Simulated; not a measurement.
## Si_In in In2O3 (R-3c), charge 0

One charge state (0) of a substitutional impurity in In2O3 (R-3c), run in a cell of 80 host atoms with 1 In taken out and 1 Si put in.

Main program and level: unnamed code; plane-wave PAW DFT, r2SCAN; relaxation and single points of a defect supercell.

**1. The starting structure**

The cell holds 80 atoms: 31 In, 1 Si and 48 O. Cell: a = 11.607 Å, b = 11.607 Å, c = 11.607 Å, α = 56.7°, β = 56.7°, γ = 56.7°. It derives from In2O3 (space group R-3c). Nearest the centre at fractional (0.429, 0.429, 0.429): Si2 at 0.00 Å, O50 at 2.13 Å, O28 at 2.13 Å, O19 at 2.13 Å, O27 at 2.26 Å, O16 at 2.26 Å, O45 at 2.26 Å, In1 at 3.12 Å.

Known beforehand: the electronic dielectric constant, (5.22, 5.22, 4.98), and the static one, (12.14, 12.14, 15.15), computed on the host (DFPT, PBEsol, on the r2SCAN cell), and a cell off the functional's own equilibrium shifts the ionic part.

The cell's shortest repeat is 11.0 Å.

The total moment is held at 1 μB.

**2. Relaxation, r2SCAN**

Random displacements of about 0.05 Å break the site symmetry at the start, so that the relaxation can reach a distorted minimum if there is one. Forces are taken at one point at (¼, ¼, ¼). The electron count is odd, so at least one spin is unpaired; this run locks the moment at 1 μB.

q0_M1.relax/input.yaml

```yaml
crystal:
  lattice:
    - [5.50869548, 3.18044685, 9.70899349]
    - [-5.50869548, 3.18044685, 9.70899349]
    - [0.0, -6.36089361, 9.70899352]
  atoms:
    - { symbol: In, position: [0.32146711, 0.32146711, 0.32146711] }
    - { symbol: Si, position: [0.42853289, 0.42853289, 0.42853289] }
    - { symbol: In, position: [0.17853289, 0.17853289, 0.17853289] }
    - { symbol: In, position: [0.07146711, 0.07146711, 0.07146711] }
    - { symbol: O, position: [0.02329444, 0.375, 0.22670556] }
    - { symbol: O, position: [0.375, 0.22670556, 0.02329444] }
    - { symbol: O, position: [0.22670556, 0.02329444, 0.375] }
    - { symbol: O, position: [0.47670556, 0.125, 0.27329444] }
    - { symbol: O, position: [0.27329444, 0.47670556, 0.125] }
    - { symbol: O, position: [0.125, 0.27329444, 0.47670556] }
    - { symbol: In, position: [0.32146711, 0.32146711, 0.82146711] }
    - { symbol: In, position: [0.42853289, 0.42853289, 0.92853289] }
    - { symbol: In, position: [0.17853289, 0.17853289, 0.67853289] }
    - { symbol: In, position: [0.07146711, 0.07146711, 0.57146711] }
    - { symbol: O, position: [0.02329444, 0.375, 0.72670556] }
    - { symbol: O, position: [0.375, 0.22670556, 0.52329444] }
    - { symbol: O, position: [0.22670556, 0.02329444, 0.875] }
    - { symbol: O, position: [0.47670556, 0.125, 0.77329444] }
    - { symbol: O, position: [0.27329444, 0.47670556, 0.625] }
    - { symbol: O, position: [0.125, 0.27329444, 0.97670556] }
    - { symbol: In, position: [0.32146711, 0.82146711, 0.32146711] }
    - { symbol: In, position: [0.42853289, 0.92853289, 0.42853289] }
    - { symbol: In, position: [0.17853289, 0.67853289, 0.17853289] }
    - { symbol: In, position: [0.07146711, 0.57146711, 0.07146711] }
    - { symbol: O, position: [0.02329444, 0.875, 0.22670556] }
    - { symbol: O, position: [0.375, 0.72670556, 0.02329444] }
    - { symbol: O, position: [0.22670556, 0.52329444, 0.375] }
    - { symbol: O, position: [0.47670556, 0.625, 0.27329444] }
    - { symbol: O, position: [0.27329444, 0.97670556, 0.125] }
    - { symbol: O, position: [0.125, 0.77329444, 0.47670556] }
    - { symbol: In, position: [0.32146711, 0.82146711, 0.82146711] }
    - { symbol: In, position: [0.42853289, 0.92853289, 0.92853289] }
    - { symbol: In, position: [0.17853289, 0.67853289, 0.67853289] }
    - { symbol: In, position: [0.07146711, 0.57146711, 0.57146711] }
    - { symbol: O, position: [0.02329444, 0.875, 0.72670556] }
    - { symbol: O, position: [0.375, 0.72670556, 0.52329444] }
    - { symbol: O, position: [0.22670556, 0.52329444, 0.875] }
    - { symbol: O, position: [0.47670556, 0.625, 0.77329444] }
    - { symbol: O, position: [0.27329444, 0.97670556, 0.625] }
    - { symbol: O, position: [0.125, 0.77329444, 0.97670556] }
    - { symbol: In, position: [0.82146711, 0.32146711, 0.32146711] }
    - { symbol: In, position: [0.92853289, 0.42853289, 0.42853289] }
    - { symbol: In, position: [0.67853289, 0.17853289, 0.17853289] }
    - { symbol: In, position: [0.57146711, 0.07146711, 0.07146711] }
    - { symbol: O, position: [0.52329444, 0.375, 0.22670556] }
    - { symbol: O, position: [0.875, 0.22670556, 0.02329444] }
    - { symbol: O, position: [0.72670556, 0.02329444, 0.375] }
    - { symbol: O, position: [0.97670556, 0.125, 0.27329444] }
    - { symbol: O, position: [0.77329444, 0.47670556, 0.125] }
    - { symbol: O, position: [0.625, 0.27329444, 0.47670556] }
    - { symbol: In, position: [0.82146711, 0.32146711, 0.82146711] }
    - { symbol: In, position: [0.92853289, 0.42853289, 0.92853289] }
    - { symbol: In, position: [0.67853289, 0.17853289, 0.67853289] }
    - { symbol: In, position: [0.57146711, 0.07146711, 0.57146711] }
    - { symbol: O, position: [0.52329444, 0.375, 0.72670556] }
    - { symbol: O, position: [0.875, 0.22670556, 0.52329444] }
    - { symbol: O, position: [0.72670556, 0.02329444, 0.875] }
    - { symbol: O, position: [0.97670556, 0.125, 0.77329444] }
    - { symbol: O, position: [0.77329444, 0.47670556, 0.625] }
    - { symbol: O, position: [0.625, 0.27329444, 0.97670556] }
    - { symbol: In, position: [0.82146711, 0.82146711, 0.32146711] }
    - { symbol: In, position: [0.92853289, 0.92853289, 0.42853289] }
    - { symbol: In, position: [0.67853289, 0.67853289, 0.17853289] }
    - { symbol: In, position: [0.57146711, 0.57146711, 0.07146711] }
    - { symbol: O, position: [0.52329444, 0.875, 0.22670556] }
    - { symbol: O, position: [0.875, 0.72670556, 0.02329444] }
    - { symbol: O, position: [0.72670556, 0.52329444, 0.375] }
    - { symbol: O, position: [0.97670556, 0.625, 0.27329444] }
    - { symbol: O, position: [0.77329444, 0.97670556, 0.125] }
    - { symbol: O, position: [0.625, 0.77329444, 0.47670556] }
    - { symbol: In, position: [0.82146711, 0.82146711, 0.82146711] }
    - { symbol: In, position: [0.92853289, 0.92853289, 0.92853289] }
    - { symbol: In, position: [0.67853289, 0.67853289, 0.67853289] }
    - { symbol: In, position: [0.57146711, 0.57146711, 0.57146711] }
    - { symbol: O, position: [0.52329444, 0.875, 0.72670556] }
    - { symbol: O, position: [0.875, 0.72670556, 0.52329444] }
    - { symbol: O, position: [0.72670556, 0.52329444, 0.875] }
    - { symbol: O, position: [0.97670556, 0.625, 0.77329444] }
    - { symbol: O, position: [0.77329444, 0.97670556, 0.625] }
    - { symbol: O, position: [0.625, 0.77329444, 0.97670556] }
  host:
    repeats: [2, 2, 2]
    atoms:
      - { symbol: In, position: [0.64293421, 0.64293421, 0.64293421] }
      - { symbol: In, position: [0.85706579, 0.85706579, 0.85706579] }
      # ... 8 more atoms of the perfect host
basis:
  ecutwfc: 500
  xc_grid: 2
hamiltonian:
  xc: r2scan
  pseudopotentials: { kind: paw, paw: { folder: soft_1 } }
kpoints:
  mp_grid: { grid: [1, 1, 1], shift: [0.25, 0.25, 0.25] }
magnetization:
  spin_polarized: true
  initial_magnetization: 1
  spin_locking: { lock_magnetization: hard }
scf:
  occupations: { method: fixed }
  max_iter: 100
output:
  forces: true
  charged_corrections:
    epsilon: [5.22, 5.22, 4.98]
    static_epsilon: [12.14, 12.14, 15.15]
    defect_position: [0.428533, 0.428533, 0.428533]
relax:
  f_tol: 0.02
  max_steps: 80
  random_displacement: { amplitude: 0.05, seed: 4598 }
checkpoint:
  write: "../q0_M1.relax.run"
  compress: false
  write_wavefunctions: true
  write_every: 100000
```

Started as:

```console
> dft run input.yaml --threads 4 --pin off --max-ram 15073MiB --backend cpu --events-out ev --progress --plain --runs-dir out
```

Numbers of over 12 decimals in the logs are rounded to 6 here.

Output:

```text
[... repeated set-up lines and file paths are left out, and long positions are rounded to six places ...]
Warning: This run holds its total moment fixed (magnetization.spin_locking.lock_magnetization: hard) and mixes its density by anderson or broyden (scf.mixing.algorithm, typed or taken by auto). [...]
Engine: dft, aarch64-unknown-linux-gnu
Pseudopotentials: kind: paw
Pseudopotential: In, paw, valence charge 13, recommended cutoff 500 eV (meta_gga), soft_1/In.paw
Pseudopotential: Si, paw, valence charge 4, recommended cutoff 500 eV (meta_gga), soft_1/Si.paw
Pseudopotential: O, paw, valence charge 6, recommended cutoff 500 eV (meta_gga), soft_1/O.paw
Functional definition: r2SCAN
  parameter k0 = 0.174
  parameter k1 = 0.065
  parameter a1 = 4.9479
  exchange = r2scan_x(k0 = k0, k1 = k1, a1 = a1)
  correlation = r2scan_c
Crystal: 80 atoms, lattice volume = 1020.616 Å³
Basis set: ecut = 500 eV, 25859 PW (Γ), exchange–correlation on 180×180×180 points (8 copies of the dense FFT grid, shifted against one another)
Bands: 428, of which v1, the nominal top of the filled ones, is band 348 counted from 1 (347 counted from 0)
Symmetry: 1 space group operations
k-points: 1
Non-local potential: In, projectors of the file, l = 0: 2, l = 1: 2, l = 2: 2, l = 3: 1
Non-local potential: Si, projectors of the file, l = 0: 2, l = 1: 2, l = 2: 1
Non-local potential: O, projectors of the file, l = 0: 2, l = 1: 2, l = 2: 1
PAW form: soft (Blöchl's): semilocal exchange-correlation on the pseudo side does not see the compensation charge
PAW frozen core: In, regenerated for the run's functional (the file was generated under x = pbe(κ = 0.804, μ = 0.219515), c = pbe(β = 0.066725))
PAW frozen core: Si, regenerated for the run's functional (the file was generated under x = pbe(κ = 0.804, μ = 0.219515), c = pbe(β = 0.066725))
PAW frozen core: O, regenerated for the run's functional (the file was generated under x = pbe(κ = 0.804, μ = 0.219515), c = pbe(β = 0.066725))
PAW one-centre angular grid: In, 590 points (default); XC on 160 Gauss nodes
PAW one-centre angular grid: Si, 302 points (default); XC on 160 Gauss nodes
PAW one-centre angular grid: O, 302 points (default); XC on 160 Gauss nodes
Initial density: superposition of atomic densities (chi_scale 0.1, normalization cell, long waves kept (reshape's long-wave potential 0.23 eV rms))
Starting moments: Σ|m| = 1 μB on 80 of 80 sites
Initial wavefunctions: pseudopotential atomic-orbital guess
Functional: x = r2scan, c = r2scan; τ floored in thin density (d = 2e-4 eV/Å³)
SCF iter   1: F=—  HF=-201924.984329 eV  |F-HF|=—  |Δ(HF+E_count)|=         —  Δρ=3.79e-2 (↑3.67e-2 ↓3.79e-2)  dr2=5.05e1  dr2_τ=9.55e-1  dr2_m=3.95e-3  M=1.000 μB ∫|m|=1.016 μB  β_m=1.20  ethr=3.10e-3  ⟨swp⟩=5.0  Hψ=2468  notcnv=0  defer=156
preconditioner: auto → Resta (q_TF=auto, 2.559 Å⁻¹)  ε∞=4.0  [insulator: Δε(μ)=1.807 eV  Ē_g=17.743 eV  n_scr=294 (ndim 8)  ℏωp=30.6 eV  f_vac=0.000  ε∞_Penn≈4.0]
spin=Collinear: Resta preconditioning applied to the charge; magnetization (m = ρ↑ − ρ↓) channel mixes plain (no charge-response kernel on spin).
SCF iter   2: F=—  HF=-201920.078875 eV  |F-HF|=—  |Δ(HF+E_count)|=    4.91e0  Δρ=2.60e-2 (↑2.60e-2 ↓2.59e-2)  dr2=2.29e1  dr2_τ=1.19e-1  dr2_m=4.49e-4  M=1.000 μB ∫|m|=1.061 μB  β_m=1.20  ethr=3.10e-3  ⟨swp⟩=3.0  Hψ=1627  notcnv=0  defer=156  κ⁻¹=1.0e0(r=1)
SCF iter   3: F=—  HF=-201917.061415 eV  |F-HF|=—  |Δ(HF+E_count)|=    3.02e0  Δρ=9.76e-3 (↑9.76e-3 ↓9.74e-3)  dr2=2.34e0  dr2_τ=3.49e-2  dr2_m=6.49e-3  M=1.000 μB ∫|m|=1.087 μB  β_m=1.20  ethr=3.10e-3  ⟨swp⟩=4.0  Hψ=1407  notcnv=0  defer=157  κ⁻¹=6.6e-2(r=2)
SCF iter   4: F=—  HF=-201916.886376 eV  |F-HF|=—  |Δ(HF+E_count)|=   1.75e-1  Δρ=4.96e-3 (↑4.96e-3 ↓4.92e-3)  dr2=6.73e-1  dr2_τ=1.13e-2  dr2_m=2.02e-4  M=1.000 μB ∫|m|=1.095 μB  β_m=1.20  ethr=3.37e-4  ⟨swp⟩=2.0  Hψ=1221  notcnv=0  defer=157  κ⁻¹=9.0e-3(r=3)
SCF iter   5: F=—  HF=-201916.918619 eV  |F-HF|=—  |Δ(HF+E_count)|=   3.22e-2  Δρ=1.68e-3 (↑1.68e-3 ↓1.52e-3)  dr2=9.87e-2  dr2_τ=1.13e-3  dr2_m=1.81e-3  M=1.000 μB ∫|m|=1.104 μB  β_m=1.20  ethr=9.68e-5  ⟨swp⟩=3.0  Hψ=1000  notcnv=0  defer=157  κ⁻¹=1.4e-3(r=4)
SCF iter   6: F=—  HF=-201916.940124 eV  |F-HF|=—  |Δ(HF+E_count)|=   2.15e-2  Δρ=1.02e-3 (↑9.42e-4 ↓1.02e-3)  dr2=2.62e-2  dr2_τ=3.72e-4  dr2_m=2.53e-4  M=1.000 μB ∫|m|=1.095 μB  β_m=1.20  ethr=1.42e-5  ⟨swp⟩=3.0  Hψ=1518  notcnv=0  defer=157  κ⁻¹=4.1e-4(r=5)
SCF iter   7: F=—  HF=-201916.950897 eV  |F-HF|=—  |Δ(HF+E_count)|=   1.08e-2  Δρ=4.27e-4 (↑4.27e-4 ↓4.03e-4)  dr2=6.32e-3  dr2_τ=6.89e-5  dr2_m=7.75e-5  M=1.000 μB ∫|m|=1.091 μB  β_m=1.20  ethr=3.77e-6  ⟨swp⟩=3.0  Hψ=1403  notcnv=0  defer=157  κ⁻¹=1.0e-4(r=6)
SCF iter   8: F=—  HF=-201916.952053 eV  |F-HF|=—  |Δ(HF+E_count)|=   1.16e-3  Δρ=2.13e-4 (↑2.12e-4 ↓2.13e-4)  dr2=1.51e-3  dr2_τ=2.11e-5  dr2_m=5.00e-6  M=1.000 μB ∫|m|=1.093 μB  β_m=1.20  ethr=9.09e-7  ⟨swp⟩=2.0  Hψ=1073  notcnv=0  defer=157  κ⁻¹=3.5e-5(r=7)
SCF iter   9: F=—  HF=-201916.951971 eV  |F-HF|=—  |Δ(HF+E_count)|=   8.20e-5  Δρ=6.63e-5 (↑6.01e-5 ↓6.63e-5)  dr2=1.25e-4  dr2_τ=1.94e-6  dr2_m=1.66e-6  M=1.000 μB ∫|m|=1.093 μB  β_m=1.20  ethr=2.18e-7  ⟨swp⟩=2.0  Hψ=994  notcnv=0  defer=157  κ⁻¹=2.5e-6(r=8)
[...]
relax step   2: F+E_penalty+E_count = -201920.09341186 eV  Δ(F+E_penalty+E_count) = -3.141e0 eV  max|allowed force component| = 2.276e0 eV/Å  Δτ_max = 0.1996 Å  (8 SCF iters, dr2 threshold 1.00e-4 eV, accepted)
relax step   3: F+E_penalty+E_count = -201921.55448328 eV  Δ(F+E_penalty+E_count) = -1.461e0 eV  max|allowed force component| = 5.331e-1 eV/Å  Δτ_max = 0.1947 Å  (7 SCF iters, dr2 threshold 1.00e-4 eV, accepted)
relax step   4: F+E_penalty+E_count = -201921.73492978 eV  Δ(F+E_penalty+E_count) = -1.804e-1 eV  max|allowed force component| = 5.809e-1 eV/Å  Δτ_max = 0.1066 Å  (9 SCF iters, dr2 threshold 1.78e-5 eV, accepted)
relax step   5: F+E_penalty+E_count = -201921.78227744 eV  Δ(F+E_penalty+E_count) = -4.735e-2 eV  max|allowed force component| = 1.242e-1 eV/Å  Δτ_max = 0.0371 Å  (7 SCF iters, dr2 threshold 2.11e-5 eV, accepted)
relax step   6: F+E_penalty+E_count = -201921.78352899 eV  Δ(F+E_penalty+E_count) = -1.252e-3 eV  max|allowed force component| = 5.240e-2 eV/Å  Δτ_max = 0.0126 Å  (6 SCF iters, dr2 threshold 9.65e-7 eV, accepted)
[...]
relax step   7: F+E_penalty+E_count = -201921.78380556 eV  Δ(F+E_penalty+E_count) = -2.766e-4 eV  max|allowed force component| = 1.512e-3 eV/Å  Δτ_max = 0.0027 Å  (6 SCF iters, accepted)
NSCF: frozen V_eff on 1 k-points
the band table was solved once a step of the walk had ended and its energy, with any forces and stress, was formed, with the checks that follow a solve (3352 applications of the Hamiltonian). They found nothing against the state; [...]
iter 1 solved again at ethr=1.21e-11 eV; its pass at ethr=3.10e-3 eV (dr2=8.42e-8 eV) is discarded
SCF iter   1: F=—  HF=-201921.783805 eV  |F-HF|=—  |Δ(HF+E_count)|=         —  Δρ=1.67e-6 (↑1.67e-6 ↓1.61e-6)  dr2=8.42e-8  dr2_τ=1.36e-9  dr2_m=3.01e-10  M=1.000 μB ∫|m|=1.083 μB  β_m=1.20  ethr=1.21e-11  ⟨swp⟩=1.0  Hψ=2380  notcnv=0
SCF iter   2: F=-201921.783806 eV  HF=-201921.783806 eV  |F-HF|=6.39e-8  |Δ(HF+E_count)|=   6.23e-8  Δρ=1.19e-6 (↑1.18e-6 ↓1.19e-6)  dr2=4.58e-8  dr2_τ=5.88e-10  dr2_m=1.16e-11  M=1.000 μB ∫|m|=1.083 μB  ethr=1.21e-11  ⟨swp⟩=2.0  Hψ=1559  notcnv=0
SCF 8 converged in 2 iterations: F = -201921.783806 eV  dr2 = 4.58e-8
NSCF: frozen V_eff on 1 k-points
the band table was solved once a step of the walk had ended and its energy, with any forces and stress, was formed, with the checks that follow a solve (2374 applications of the Hamiltonian). They found nothing against the state; [...]
SCF converged after 2 iterations
Stability not checked: this state was not tested for a lower state beside it, because the mixer in use, unlike msr1, does not test its closes by its own steps (another_mixer; see scf.mixing.algorithm and scf.lower_state_search)
Magnetization: 1.0000 μB (348.0000 up, 347.0000 down)
Absolute magnetization: 1.0522 μB (∫|ρ↑−ρ↓|, with the PAW one-centre terms)
Spin contamination: 0.0001 ħ² per cell (⟨S²⟩ above its minimum at these occupations)
Per-site moments (μB) at R_I (Å): [(0.0035622, 0.873986), (0.00393753, 0.735595), (0.00421418, 0.883306), [... 77 left out ...]
Free energy (F): -201921.783806 eV
Harris-Foulkes:  -201921.783806 eV  (|F-HF|=6.39e-8)
Internal energy: -201921.783806 eV  (E = F + TS)
E sigma→0 (E₀):  -201921.783806 eV
Fermi energy:    10.466222 (↑ 10.466222, ↓ 8.425541) eV
--- Per-component energies (eV) ---
  E_band       = -294.960542
  E_kinetic    = 15018.142248
  E_local      = -44478.285419  (includes V_loc(G=0)·N_el)
  E_nonlocal   = 12742.738658
  E_hartree    = 17500.834477
  E_xc         = -7486.662934
  E_vxc        = -7809.287387  (∫ρ·V_xc dr)
  E_paw        = -139885.712205  (= ΣΔE_a)
  E_vpaw       = -11272.940129  (= ΣTr[D̂ρ^β])
  E_aug_tail   = 0.009935  (compensation charges beyond the density's cutoff)
  E_vtau       = 502.993363  (kinetic-family band-sum trace: ∫τ·v_τ [+ j·A + Jᵃ·Aᵃ] dr)
  E_ewald      = -55361.170996
  E_core_change = 28.322430  (= ΣΔE_core)
  E_smearing   = -0.000000  (= −TS)
  E_closure    = 0.000000  (closes the sum)
  Σ components = -201921.783806   (vs F -201921.783806, Δ=0.00e0)
--- Forces (eV/Å), atoms counted from 1 ---
  atom   1  In     0.00002140    -0.00003522    -0.00027682
  atom   2  Si     0.00089124    -0.00032341    -0.00030962
  [... 13 atoms left out ...]
  atom  16  O      0.00017120     0.00151270     0.00007536
  [... 2 atoms left out ...]
  atom  19  O      0.00019650    -0.00090647    -0.00000794
  [... 7 atoms left out ...]
  atom  27  O      0.00080136    -0.00076282     0.00002844
  atom  28  O     -0.00084019     0.00048795     0.00032005
  [... 5 atoms left out ...]
  atom  34  In     0.00058444     0.00032105    -0.00087441
  [... 10 atoms left out ...]
  atom  45  O     -0.00083564    -0.00069390     0.00030791
  [... 4 atoms left out ...]
  atom  50  O      0.00069650     0.00081288    -0.00048761
  [... 13 atoms left out ...]
  atom  64  In    -0.00013618    -0.00109595    -0.00093998
  [... 16 atoms left out ...]
  max |Σ_I F_I| component: 8.71e-5 eV/Å
--- Band table (eV) ---
  k-point 0 ↑: bands = ["-10.6251", "-10.0253", "-9.7900", "-9.7566", [... 420 left out ...] "19.5280", "19.6790", "19.7010", "19.7623"]
  k-point 0 ↓: bands = ["-10.6108", "-10.0102", "-9.7749", "-9.7420", [... 420 left out ...] "19.5617", "19.7110", "19.7323", "19.7958"]
--- Relaxed structure (7 steps of the walk, 7 accepted, 0 SCFs on fresh bases) ---
  F+E_penalty+E_count = -201921.78380556 eV   max|allowed force component| = 1.512e-3 eV/Å
  atoms:
    - { symbol: In, position: [0.319896, 0.319780, 0.320217] }
    - { symbol: Si, position: [0.422960, 0.422876, 0.423291] }
    [... 13 atoms left out ...]
    - { symbol: O, position: [0.373612, 0.246666, 0.516004] }
    [... 2 atoms left out ...]
    - { symbol: O, position: [0.304012, 0.462584, 0.589176] }
    [... 7 atoms left out ...]
    - { symbol: O, position: [0.246779, 0.515561, 0.373944] }
    - { symbol: O, position: [0.462678, 0.588747, 0.304336] }
    [... 5 atoms left out ...]
    - { symbol: In, position: [0.079269, 0.569233, 0.567283] }
    [... 10 atoms left out ...]
    - { symbol: O, position: [0.515670, 0.373511, 0.247094] }
    [... 4 atoms left out ...]
    - { symbol: O, position: [0.588842, 0.303919, 0.463010] }
    [... 13 atoms left out ...]
    - { symbol: In, position: [0.569354, 0.566844, 0.079591] }
    [... 16 atoms left out ...]
```

Run time: 12 min. Hardware: 4 threads of Arm Neoverse V1, shared host; peak memory 6.6 GiB.

Step by step:

| step | energy less that of the first step (eV) | largest force component (eV/Å) |
| --- | --- | --- |
| 1 | 0.0000 | 2.7963 |
| 2 | -3.1413 | 2.2759 |
| 3 | -4.6024 | 0.5331 |
| 4 | -4.7828 | 0.5809 |
| 5 | -4.8302 | 0.1242 |
| 6 | -4.8314 | 0.0524 |
| 7 | -4.8317 | 0.0015 |

The atoms that moved most (Å, from the sites as typed, ahead of the random displacement, the mean shift of all atoms taken out):

| atom | dx | dy | dz | length |
| --- | --- | --- | --- | --- |
| O50 | -0.369 | 0.072 | -0.184 | 0.418 |
| O28 | 0.122 | -0.355 | -0.184 | 0.418 |
| O19 | 0.246 | 0.283 | -0.184 | 0.418 |
| O27 | 0.153 | 0.048 | 0.113 | 0.196 |
| O16 | -0.118 | 0.108 | 0.113 | 0.196 |
| O45 | -0.034 | -0.156 | 0.113 | 0.196 |
| Si2 | 0.000 | 0.000 | -0.157 | 0.157 |
| In41 | -0.078 | -0.064 | -0.058 | 0.117 |

The largest force component ends at 0.0015 eV/Å, within the tolerance of 0.02 eV/Å. The energy fell by 4.83 eV, counted from the randomly displaced start.

Neighbours of Si2 at the end:

| atom | distance (Å) |
| --- | --- |
| O28 | 1.783 |
| O19 | 1.783 |
| O50 | 1.783 |
| O27 | 1.965 |
| O45 | 1.965 |
| O16 | 1.965 |
| In1 | 3.002 |
| In34 | 3.152 |
| In64 | 3.153 |
| In54 | 3.153 |

(Part 1 of 2 ends here.)

[Logs are printed without paths, hosts, clocks, repeated set-up lines and the standing remarks that a program may print on its own settings, such as how far it seeks lower states.]

[Hosts, paths, dates, database ids (printed as entryN), source tags and the programs' standing remarks are cut or masked in the printed files.]

[A defect's name tells the site on which it was built; relaxed atoms can leave that site.]

[For some hosts the program warned that the k-mesh of the response run may be too coarse for force constants and the static dielectric constant; such warnings are not shown here.]
